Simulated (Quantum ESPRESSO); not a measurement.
# Germanium (Fd-3m): potentials for phonons

Wanted: the same phonon run on Germanium (Fd-3m) at several levels.

Main program and level: Quantum ESPRESSO 7.5; DFT LDA, scalar-relativistic, plane waves, PseudoDojo norm-conserving pseudopotentials.

### Step 1. Set-up

Symmetry: Fd-3m, No. 227, cubic system. Conventional cell: a = 5.658 Å, b = 5.658 Å, c = 5.658 Å, α = 90.00°, β = 90.00°, γ = 90.00°. Nearest to Ge lie 4 Ge at 2.45 Å.

### Step 2. A probe with smearing

Before anything dear is run, a loose run with smearing shows whether this is a metal and how far the cell is from rest.

File probe.in:

```
&control
   calculation = 'scf'
   prefix = 'x'
   outdir = './tmp'
   pseudo_dir = './pseudo'
   tprnfor = .true.
   tstress = .true.
   verbosity = 'high'
/
&system
   ibrav = 0
   nat = 2
   ntyp = 1
   ecutwfc = 78.0
   occupations = 'smearing'
   smearing = 'gaussian'
   degauss = 0.01
/
&electrons
   conv_thr = 1.0d-07
   mixing_beta = 0.7
   electron_maxstep = 100
/
ATOMIC_SPECIES
 Ge     72.6300  Ge.upf
CELL_PARAMETERS angstrom
    -2.828910000    0.000000000    2.828910000
     0.000000000    2.828910000    2.828910000
    -2.828910000    2.828910000    0.000000000
ATOMIC_POSITIONS crystal
 Ge     0.500000000   0.500000000   0.500000000
 Ge     0.250000000   0.250000000   0.250000000
K_POINTS automatic
 6 6 6 0 0 0
```

Run with:

```bash
$ OMP_NUM_THREADS=1 mpirun -n 4 pw.x -nk 4 -in probe.in > probe.out
```

The program printed:

```text
[banners, grids, parts of the stress and lines that vanish by symmetry left out]
Program PWSCF v.7.5
     Message from routine setup:
     using ibrav=0 with symmetry is DISCOURAGED, use correct ibrav instead
[...]
kinetic-energy cutoff     =      78.0000  Ry
     charge density cutoff     =     312.0000  Ry
     scf convergence threshold =      1.0E-07
[...]
Exchange-correlation= SLA  PW   NOGX NOGC
                           (   1   4   0   0   0   0   0)
[...]
48 Sym. Ops., with inversion, found (24 have fractional translation)
[...]
(     0          1          0      )
                  (     0          0          1      )
[...]
(  0.0000000  1.0000000  0.0000000 )
                  ( -0.0000000 -0.0000000  1.0000000 )
[...]
(     1          0         -1      )
[...]
(     0          1         -1      )       (  0.2500000 )
                  (     0          1          0      )       (  0.2500000 )
[...]
( -1.0000000  0.0000000  0.0000000 )       (  0.3535534 )
                  (  0.0000000  1.0000000 -0.0000000 )       (  0.3535534 )
[...]
number of k points=    16  Gaussian smearing, width (Ry)=  0.0100
[...]
End of self-consistent calculation
[...]
the Fermi energy is     9.2129 ev
!    total energy              =    -356.93705492 Ry
[...]
convergence has been achieved in   5 iterations
[...]
atom    1 type  1   force =     0.00000000    0.00000000    0.00000000
     atom    2 type  1   force =     0.00000000    0.00000000    0.00000000
[...]
Total force =     0.000000     Total SCF correction =     0.000000
[...]
total   stress  (Ry/bohr**3)                   (kbar)     P=      -12.36
[...]
XML data file, charge density, pseudopotentials, collected wavefunctions

   JOB DONE.
```

Elapsed: 5.2 s, on 4 MPI ranks of Intel Xeon Platinum 8259CL at 2.50GHz (Skylake/Cascade Lake), shared host; 20 s of CPU time.

This step gave:

```yaml
volume_per_atom: 22.64 Å³
pressure: -1.236 GPa
gap_on_the_k_mesh: 0 eV
```

No gap opens on this mesh, so smearing is kept; the start stands at -1.2 GPa.

### Step 3. Relaxing the cell and atoms

The relaxation runs at a cutoff a fifth above that of the response, since stress converges more slowly with the basis than frequencies do. Forces and stress are brought to rest with tight thresholds.

File relax.in:

```
&control
   calculation = 'vc-relax'
   prefix = 'x'
   outdir = './tmp'
   pseudo_dir = './pseudo'
   tprnfor = .true.
   tstress = .true.
   forc_conv_thr = 2.0d-05
   etot_conv_thr = 1.0d-07
   nstep = 40
/
&system
   ibrav = 0
   nat = 2
   ntyp = 1
   ecutwfc = 94
   occupations = 'smearing'
   smearing = 'mv'
   degauss = 0.02
/
&electrons
   conv_thr = 1.0d-11
   mixing_beta = 0.7
   electron_maxstep = 100
/
&ions
/
&cell
   press_conv_thr = 0.2
/
ATOMIC_SPECIES
 Ge     72.6300  Ge.upf
CELL_PARAMETERS angstrom
    -2.828910000    0.000000000    2.828910000
     0.000000000    2.828910000    2.828910000
    -2.828910000    2.828910000    0.000000000
ATOMIC_POSITIONS crystal
 Ge     0.500000000   0.500000000   0.500000000
 Ge     0.250000000   0.250000000   0.250000000
K_POINTS automatic
 12 12 12 0 0 0
```

Run with:

```bash
$ OMP_NUM_THREADS=1 mpirun -n 4 pw.x -nk 4 -in relax.in > relax.out
```

The program printed:

```text
[banners, grids, parts of the stress and lines that vanish by symmetry left out]
[banner, memory and clock lines left out]
Program PWSCF v.7.5

[...]
kinetic-energy cutoff     =      94.0000  Ry
     charge density cutoff     =     376.0000  Ry
     scf convergence threshold =      1.0E-11
[...]
energy convergence thresh.=      1.0E-07
     force convergence thresh. =      2.0E-05
     press convergence thresh. =      2.0E-01
     Exchange-correlation= SLA  PW   NOGX NOGC
                           (   1   4   0   0   0   0   0)
[...]
48 Sym. Ops., with inversion, found (24 have fractional translation)
[...]
number of k points=    72  Marzari-Vanderbilt smearing, width (Ry)=  0.0200
[...]
End of self-consistent calculation
[...]
the Fermi energy is     9.2193 ev
!    total energy              =    -356.94037749 Ry
[...]
convergence has been achieved in   8 iterations
[...]
atom    1 type  1   force =    -0.00000000    0.00000000    0.00000000
     atom    2 type  1   force =     0.00000000   -0.00000000    0.00000000
     Total force =     0.000000     Total SCF correction =     0.000000
[...]
total   stress  (Ry/bohr**3)                   (kbar)     P=      -13.60
[...]
number of bfgs steps    =   0
[...]
CELL_PARAMETERS (angstrom)
[...]
ATOMIC_POSITIONS (crystal)
Ge               0.5000000000        0.5000000000        0.5000000000
Ge               0.2500000000        0.2500000000        0.2500000000
[...]
New effective cutoffs (rho, wfc):  377.49   94.43
[...]
End of self-consistent calculation
[...]
the Fermi energy is     9.3258 ev
!    total energy              =    -356.94054024 Ry
[...]
convergence has been achieved in   6 iterations
[...]
atom    1 type  1   force =     0.00000000   -0.00000000    0.00000000
     atom    2 type  1   force =    -0.00000000    0.00000000   -0.00000000
     Total force =     0.000000     Total SCF correction =     0.000000
[...]
total   stress  (Ry/bohr**3)                   (kbar)     P=       -9.04
[...]
number of bfgs steps    =   1
[...]
CELL_PARAMETERS (angstrom)
[...]
ATOMIC_POSITIONS (crystal)
Ge               0.5000000000        0.5000000000        0.5000000000
Ge               0.2500000000        0.2500000000        0.2500000000
[...]
New effective cutoffs (rho, wfc):  380.12   95.09
[...]
End of self-consistent calculation
[...]
the Fermi energy is     9.4876 ev
!    total energy              =    -356.94065771 Ry
[...]
convergence has been achieved in   8 iterations
[...]
atom    1 type  1   force =     0.00000000   -0.00000000    0.00000000
     atom    2 type  1   force =     0.00000000    0.00000000   -0.00000000
     Total force =     0.000000     Total SCF correction =     0.000000
[...]
total   stress  (Ry/bohr**3)                   (kbar)     P=       -1.86
[...]
number of bfgs steps    =   2
[...]
CELL_PARAMETERS (angstrom)
[...]
ATOMIC_POSITIONS (crystal)
[...]
New effective cutoffs (rho, wfc):  380.81   95.26
[...]
End of self-consistent calculation
[...]
the Fermi energy is     9.5295 ev
!    total energy              =    -356.94066271 Ry
[...]
convergence has been achieved in   6 iterations
[...]
atom    1 type  1   force =    -0.00000000   -0.00000000    0.00000000
     atom    2 type  1   force =    -0.00000000   -0.00000000   -0.00000000
     Total force =     0.000000     Total SCF correction =     0.000000
[...]
total   stress  (Ry/bohr**3)                   (kbar)     P=        0.04
[...]
number of bfgs steps    =   3
[...]
small trust_radius: resetting bfgs history
[...]
CELL_PARAMETERS (angstrom)
[...]
ATOMIC_POSITIONS (crystal)
[...]
New effective cutoffs (rho, wfc):  380.80   95.26
[...]
End of self-consistent calculation
[...]
the Fermi energy is     9.5292 ev
!    total energy              =    -356.94066271 Ry
[...]
convergence has been achieved in   3 iterations
[...]
atom    1 type  1   force =    -0.00000000   -0.00000000   -0.00000000
     atom    2 type  1   force =     0.00000000    0.00000000    0.00000000
     Total force =     0.000000     Total SCF correction =     0.000000
[...]
total   stress  (Ry/bohr**3)                   (kbar)     P=        0.03
[...]
bfgs converged in   5 scf cycles and   4 bfgs steps
[...]
End of BFGS Geometry Optimization
     Final enthalpy           =    -356.9406627105 Ry
     File ./tmp/x.bfgs deleted, as requested
[...]
CELL_PARAMETERS (angstrom)
[...]
ATOMIC_POSITIONS (crystal)
Ge               0.5000000000        0.5000000000        0.5000000000
Ge               0.2500000000        0.2500000000        0.2500000000
[...]
Final scf calculation at the relaxed structure.
[...]
kinetic-energy cutoff     =      94.0000  Ry
     charge density cutoff     =     376.0000  Ry
     scf convergence threshold =      1.0E-13
[...]
press convergence thresh. =      2.0E-01
     Exchange-correlation= SLA  PW   NOGX NOGC
                           (   1   4   0   0   0   0   0)
[...]
48 Sym. Ops., with inversion, found (24 have fractional translation)
[...]
number of k points=    72  Marzari-Vanderbilt smearing, width (Ry)=  0.0200
[...]
End of self-consistent calculation
[...]
the Fermi energy is     9.5292 ev
!    total energy              =    -356.94066201 Ry
[...]
convergence has been achieved in  10 iterations
[...]
atom    1 type  1   force =    -0.00000000   -0.00000000    0.00000000
     atom    2 type  1   force =     0.00000000    0.00000000   -0.00000000
     Total force =     0.000000     Total SCF correction =     0.000000
[...]
total   stress  (Ry/bohr**3)                   (kbar)     P=        0.02
[...]
XML data file, charge density, pseudopotentials, collected wavefunctions
```

Wall time 2.2 min (4 MPI ranks).

Relaxation path:

```csv
step,energy less that of the first step (eV),largest force (eV/Å),pressure (GPa),volume (Å³)
1,0.0000,0.0000,-1.36,45.28
2,-0.0022,0.0000,-0.90,44.96
3,-0.0038,0.0000,-0.19,44.50
4,-0.0039,0.0000,0.00,44.38
5,-0.0039,0.0000,0.00,44.38
6,-0.0039,0.0000,0.00,44.38
```

```csv
"conventional cell, symmetrised",before,after,change
a (Å),5.658,5.620,-0.7 %
b (Å),5.658,5.620,-0.7 %
c (Å),5.658,5.620,-0.7 %
volume (Å³/atom),22.64,22.19,-2.0 %
```

The relaxed structure:

```
Ge
1.0
    -2.81007    0.00000    2.81007
     0.00000    2.81007    2.81007
    -2.81007    2.81007    0.00000
Ge
2
Cartesian
  -2.8101 2.8101 2.8101
  -1.4050 1.4050 1.4050
```

The last row of the table of steps is pw.x's closing run on a basis chosen anew for the final cell, so its energy can jump.

This step gave:

| Property | Result |
| --- | --- |
| volume per atom | 22.19 Å³ |
| pressure | 0.002 GPa |

The volume changes by -2.0 % from the cell with which this run began.

### Step 4. Ground state

The response is built on this ground state, so it is converged far tighter than an energy would need. Smearing stays on, as the first look found no gap above 0.3 eV.

File scf.in:

```
&control
   calculation = 'scf'
   prefix = 'x'
   outdir = './tmp'
   pseudo_dir = './pseudo'
   tprnfor = .true.
   tstress = .true.
/
&system
   ibrav = 0
   nat = 2
   ntyp = 1
   ecutwfc = 78.0
   occupations = 'smearing'
   smearing = 'mv'
   degauss = 0.02
/
&electrons
   conv_thr = 1.0d-12
   mixing_beta = 0.7
   electron_maxstep = 100
/
ATOMIC_SPECIES
 Ge     72.6300  Ge.upf
CELL_PARAMETERS angstrom
    -2.810065655    0.000000000    2.810065655
     0.000000000    2.810065655    2.810065655
    -2.810065655    2.810065655    0.000000000
ATOMIC_POSITIONS crystal
 Ge     0.500000000   0.500000000   0.500000000
 Ge     0.250000000   0.250000000   0.250000000
K_POINTS automatic
 12 12 12 0 0 0
```

Run with:

```bash
$ OMP_NUM_THREADS=1 mpirun -n 4 pw.x -nk 4 -in scf.in > scf.out
```

The program printed:

```text
[banners, grids, parts of the stress and lines that vanish by symmetry left out]
[banner, memory and clock lines left out]
Program PWSCF v.7.5

[...]
kinetic-energy cutoff     =      78.0000  Ry
     charge density cutoff     =     312.0000  Ry
     scf convergence threshold =      1.0E-12
[...]
Exchange-correlation= SLA  PW   NOGX NOGC
                           (   1   4   0   0   0   0   0)
[...]
48 Sym. Ops., with inversion, found (24 have fractional translation)
[...]
number of k points=    72  Marzari-Vanderbilt smearing, width (Ry)=  0.0200
[...]
End of self-consistent calculation
[...]
the Fermi energy is     9.5292 ev
!    total energy              =    -356.94062547 Ry
[...]
convergence has been achieved in   8 iterations
[...]
atom    1 type  1   force =    -0.00000000   -0.00000000   -0.00000000
     atom    2 type  1   force =    -0.00000000   -0.00000000    0.00000000
     Total force =     0.000000     Total SCF correction =     0.000000
[...]
total   stress  (Ry/bohr**3)                   (kbar)     P=       -0.23
[...]
XML data file, charge density, pseudopotentials, collected wavefunctions
```

Wall time 25 s (4 MPI ranks); 97 s of CPU time.

Numbers from this step:

```
pressure : -0.02300 GPa
```

The cell stands at -0.023 GPa, close enough for phonons.

### Step 5. Linear response at Γ

At q = 0 one unit cell holds all displacements; symmetry groups them into irreducible representations that are solved one by one. With smeared occupations no response to a homogeneous field can be asked.

File ph.in:

```
phonons
&inputph
   prefix = 'x'
   outdir = './tmp'
   fildyn = 'g.dyn'
   tr2_ph = 1.0d-18
   alpha_mix(1) = 0.4
   nmix_ph = 8
/
0.000000000000 0.000000000000 0.000000000000
```

Run with:

```bash
$ OMP_NUM_THREADS=1 mpirun -n 4 ph.x -nk 4 -in ph.in > ph.out
```

The program printed:

```text
[banners, grids, parts of the stress and lines that vanish by symmetry left out]
[banner, memory and clock lines left out]
Program PHONON v.7.5

     ./tmp/x.save/

     IMPORTANT: XC functional enforced from input :
     Exchange-correlation= PW
                           (   1   4   0   0   0   0   0)
     Any further DFT definition will be discarded
     Please, verify this is what you really want

     G-vector sticks info

     Reading collected, re-writing distributed wavefunctions in ./tmp/

     Number and degeneracy of irreps per q-point
       N         xq(1)         xq(2)         xq(3)   N irreps
       1   0.000000000   0.000000000   0.000000000       2
        3   3

     Calculation of q =    0.0000000   0.0000000   0.0000000

     phonons

     bravais-lattice index     =            0
     lattice parameter (alat)  =       7.5098  a.u.
     unit-cell volume          =     299.4856 (a.u.)^3
     number of atoms/cell      =            2
     number of atomic types    =            1
     kinetic-energy cut-off    =      78.0000  Ry
     charge density cut-off    =     312.0000  Ry
     convergence threshold     =      1.0E-18
     beta                      =       0.4000
     number of iterations used =            8
     Exchange-correlation= PW
                           (   1   4   0   0   0   0   0)

     celldm(1)=    7.50983  celldm(2)=    0.00000  celldm(3)=    0.00000
     celldm(4)=    0.00000  celldm(5)=    0.00000  celldm(6)=    0.00000

     crystal axes: (cart. coord. in units of alat)
               a(1) = ( -0.7071  0.0000  0.7071 )
               a(2) = (  0.0000  0.7071  0.7071 )
               a(3) = ( -0.7071  0.7071  0.0000 )

     reciprocal axes: (cart. coord. in units 2 pi/alat)
               b(1) = ( -0.7071 -0.7071  0.7071 )
               b(2) = (  0.7071  0.7071  0.7071 )
               b(3) = ( -0.7071  0.7071 -0.7071 )

     Atoms inside the unit cell:

     Cartesian axes

     site n.  atom      mass           positions (alat units)
        1  Ge     72.6300   tau(    1) = (   -0.70711    0.70711    0.70711  )
        2  Ge     72.6300   tau(    2) = (   -0.35355    0.35355    0.35355  )

     Computing dynamical matrix for
                    q = (   0.0000000   0.0000000   0.0000000 )

     49 Sym.Ops. (with q -> -q+G )

     G cutoff =  445.7132  (  27941 G-vectors)     FFT grid: ( 48, 48, 48)

     number of k points=    72  Marzari-Vanderbilt smearing, width (Ry)=  0.0200
                       cart. coord. in units 2pi/alat
        k(    1) = (   0.0000000   0.0000000   0.0000000), wk =   0.0011574
        k(    2) = (  -0.0589256   0.0589256  -0.0589256), wk =   0.0092593
        k(    3) = (  -0.1178511   0.1178511  -0.1178511), wk =   0.0092593
        [... further k-points left out ...]

     PseudoPot. # 1 for Ge read from file:
     ./pseudo/Ge.upf
     Pseudo is Norm-conserving + core correction, Zval = 14.0
     Using radial grid of 1524 points,  6 beta functions with:
                l(1) =   0
                l(2) =   0
                l(3) =   1
                l(4) =   1
                l(5) =   2
                l(6) =   2

     Mode symmetry, O_h (m-3m)  point group:

     Atomic displacements:
     There are    2 irreducible representations

     Representation     1      3 modes -  To be done

     Representation     2      3 modes -  To be done

     Alpha used in Ewald sum =   2.8000

     Representation #   1 modes #   1   2   3

     Self-consistent Calculation
      iter #   1   av.it.:  10.8
      thresh= 1.000E-02 alpha_mix =  0.400 |ddv_scf|^2 =  3.402E-06
      iter #   2   av.it.:  16.2
      thresh= 1.844E-04 alpha_mix =  0.400 |ddv_scf|^2 =  6.748E-08
      iter #   3   av.it.:  16.5
      thresh= 2.598E-05 alpha_mix =  0.400 |ddv_scf|^2 =  1.780E-09
      iter #   4   av.it.:  15.6
      thresh= 4.219E-06 alpha_mix =  0.400 |ddv_scf|^2 =  2.426E-11
      iter #   5   av.it.:  15.5
      thresh= 4.925E-07 alpha_mix =  0.400 |ddv_scf|^2 =  2.154E-12
      iter #   6   av.it.:  16.1
      thresh= 1.468E-07 alpha_mix =  0.400 |ddv_scf|^2 =  3.305E-14
      iter #   7   av.it.:  16.7
      thresh= 1.818E-08 alpha_mix =  0.400 |ddv_scf|^2 =  6.127E-16
      iter #   8   av.it.:  16.0
      thresh= 2.475E-09 alpha_mix =  0.400 |ddv_scf|^2 =  5.732E-17
      iter #   9   av.it.:  16.2
      thresh= 7.571E-10 alpha_mix =  0.400 |ddv_scf|^2 =  6.332E-19

     End of self-consistent calculation

     Convergence has been achieved

     Representation #   2 modes #   4   5   6

     Self-consistent Calculation
      iter #   1   av.it.:  10.8
      thresh= 1.000E-02 alpha_mix =  0.400 |ddv_scf|^2 =  2.531E-06
      iter #   2   av.it.:  16.2
      thresh= 1.591E-04 alpha_mix =  0.400 |ddv_scf|^2 =  5.011E-08
      iter #   3   av.it.:  16.4
      thresh= 2.238E-05 alpha_mix =  0.400 |ddv_scf|^2 =  2.265E-09
      iter #   4   av.it.:  16.0
      thresh= 4.759E-06 alpha_mix =  0.400 |ddv_scf|^2 =  6.366E-12
      iter #   5   av.it.:  15.7
      thresh= 2.523E-07 alpha_mix =  0.400 |ddv_scf|^2 =  1.242E-12
      iter #   6   av.it.:  16.8
      thresh= 1.114E-07 alpha_mix =  0.400 |ddv_scf|^2 =  1.270E-14
      iter #   7   av.it.:  17.1
      thresh= 1.127E-08 alpha_mix =  0.400 |ddv_scf|^2 =  2.736E-16
      iter #   8   av.it.:  16.8
      thresh= 1.654E-09 alpha_mix =  0.400 |ddv_scf|^2 =  2.413E-17
      iter #   9   av.it.:  16.6
      thresh= 4.913E-10 alpha_mix =  0.400 |ddv_scf|^2 =  5.090E-19

     End of self-consistent calculation

     Convergence has been achieved

     Number of q in the star =    1
     List of q in the star:
          1   0.000000000   0.000000000   0.000000000

     Diagonalizing the dynamical matrix

     q = (    0.000000000   0.000000000   0.000000000 )

 **************************************************************************
     freq (    1) =      -0.082659 [THz] =      -2.757200 [cm-1]
     freq (    2) =      -0.082659 [THz] =      -2.757200 [cm-1]
     freq (    3) =      -0.082659 [THz] =      -2.757200 [cm-1]
     freq (    4) =       8.574074 [THz] =     286.000315 [cm-1]
     freq (    5) =       8.574074 [THz] =     286.000315 [cm-1]
     freq (    6) =       8.574074 [THz] =     286.000315 [cm-1]
 **************************************************************************

     Mode symmetry, O_h (m-3m)  point group:

     freq (   1-   3) =         -2.8  [cm-1]   --> T_1u G_15  G_4- I
     freq (   4-   6) =        286.0  [cm-1]   --> T_2g G_25' G_5+ R
```

Elapsed: 11 min, on 4 MPI ranks; 42 min of CPU time.

Numbers from this step:

```
largest acoustic frequency at the zone centre before the sum rule : -2.76 cm⁻¹
highest optical zone-centre mode (no LO-TO term)                  : 286 cm⁻¹
lowest optical zone-centre mode                                   : 286 cm⁻¹
```

The acoustic modes at Γ come out as far as 2.8 cm⁻¹ from zero, where they should vanish, a small numerical error.

(Continued in part 2 of 2.)

[Host names and launcher messages were left out of these logs when they were recorded.]

[Logs are printed without paths, hosts, clocks, repeated set-up lines and the standing remarks that a program may print on its own settings, such as how far it seeks lower states.]

[Hosts, paths, dates, database ids (printed as entryN), source tags and the programs' standing remarks are cut or masked in the printed files.]
